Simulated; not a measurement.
Anharmonic phonons and stability of RbBr (Fm-3m). Symmetry: Fm-3m, No. 225, cubic system. The conventional cell has a = 7.017 Å, b = 7.017 Å, c = 7.017 Å, α = 90.00°, β = 90.00°, γ = 90.00°. Nearest to Rb lie 6 Br at 3.51 Å. Nearest to Br lie 6 Rb at 3.51 Å. Farther neighbours and most contacts between anions are not listed. The calculation used DFT PBE, scalar-relativistic, plane waves, PAW; PAW set soft_1, with cutoff 420 eV, 4×4×4 k-mesh, fixed occupations, search for lower states off, temperatures (50, 200, 400, 500) K, max frames 96, frequency error target 3 cm⁻¹ or %, atoms in the supercell 16, 2×2×2 supercell, PAW set soft 1 in one of its runs. The 50 K is stable; softest mode 32.6 cm⁻¹ (harmonic 32.9); pressure 0.103 GPa. The 200 K is stable; softest mode 31.9 cm⁻¹ (harmonic 32.9); pressure 0.284 GPa, the 400 K is stable; softest mode 31.0 cm⁻¹ (harmonic 32.9); pressure 0.518 GPa and the 500 K is stable; softest mode 30.7 cm⁻¹ (harmonic 32.9); pressure 0.628 GPa. It took 5 runs, 2.7 min in all on 8 threads of Arm Neoverse V1, shared host (the runs of this entry). At fixed cell RbBr is judged stable at 50 K, stable at 200 K, stable at 400 K and stable at 500 K. The crystal is harmonically stable on these wavevectors; at fixed cell its lowest frequency is 32.9 cm⁻¹ in the harmonic picture and 30.7 cm⁻¹ from the free energy at 500 K. The database entry behind the starting cell differs from later determinations by our own check (about 0.5 % short). The program's warnings: phonon interpolation lacks dipole term. The pressure column includes 0.0063 GPa of the lattice at rest on the supercell's coarser k-mesh; in the Gaussian the ions' motion adds +0.62 GPa at 500 K, from the supercell's own modes alone. The cell is held fixed, the 16-atom supercell samples only its own wavevectors, and LO–TO splitting and linewidths are not included; the verdicts are statistical.

```
Rb Br
1.0
     0.00000    3.50852    3.50852
     3.50852    0.00000    3.50852
     3.50852    3.50852    0.00000
Rb Br
1 1
Direct
  0.00000 0.00000 0.00000
  0.50000 0.50000 0.50000
```

[Logs are printed without paths, hosts, clocks, repeated set-up lines and the standing remarks that a program may print on its own settings, such as how far it seeks lower states.]

[Hosts, paths, dates, database ids (printed as entryN), source tags and the programs' standing remarks are cut or masked in the printed files.]

[A step with changed settings may run another functional than the one named; its input shows which.]
